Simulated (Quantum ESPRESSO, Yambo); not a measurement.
Planning a run of Yambo 5.3.0 on TiO2 (Anatase). The input:

```
HF_and_locXC
gw0
dyson
ppa
em1d
rim_cut
RandQpts= 1000000
RandGvec= 1 RL
EXXRLvcs= 76 Ry
VXCRLvcs= 304 Ry
Chimod= "HARTREE"
% BndsRnXp
 1 | 95 |
%
NGsBlkXp= 7 Ry
% LongDrXp
 1 | 1 | 1 |
%
% GbndRnge
 1 | 95 |
%
DysSolver= "n"
ExtendOut
PPAPntXp= 27.21138 eV
% QPkrange
 1 | 13 | 15 | 32 |
%
GfnQPdb= "E < ./gw1/ndb.QP"
```

```sh
OMP_NUM_THREADS=1 mpirun -n 8 yambo -F gw2.in -J gw2,gw1_W -C gw2 > gw2.log
```

The stored states that it reads are on a 4×4×4 mesh. The structure is tetragonal, space group I4_1/amd (No. 141). Conventional cell: a = 3.784 Å, b = 3.784 Å, c = 9.515 Å, α = 90.00°, β = 90.00°, γ = 90.00°. Nearest to Ti lie 6 O at 1.93 to 1.98 Å. O has 3 Ti at 1.93 to 1.98 Å nearest. Farther neighbours and most contacts between anions are not listed.

How long will it take on 8 MPI ranks of Arm Neoverse V2, shared host, and how much memory?

It took 20 min; on shared hardware allow 10 min to 40 min. Peak host memory was 11 GiB.

The screening grows as filled bands × empty bands × pairs of k points, times the square of the screening basis for the matrix.

[Paths, hosts, dates, memory and timing lines, banners, echoed tables and standing remarks are left out of the program output.]

[Logs are printed without paths, hosts, clocks, repeated set-up lines and the standing remarks that a program may print on its own settings, such as how far it seeks lower states.]

[Runs of the session that timed out or met a known fault of the program may be left out.]

[Hosts, paths, dates, database ids (printed as entryN), source tags and the programs' standing remarks are cut or masked in the printed files.]

[This study's Quantum ESPRESSO runs used version 7.5.]
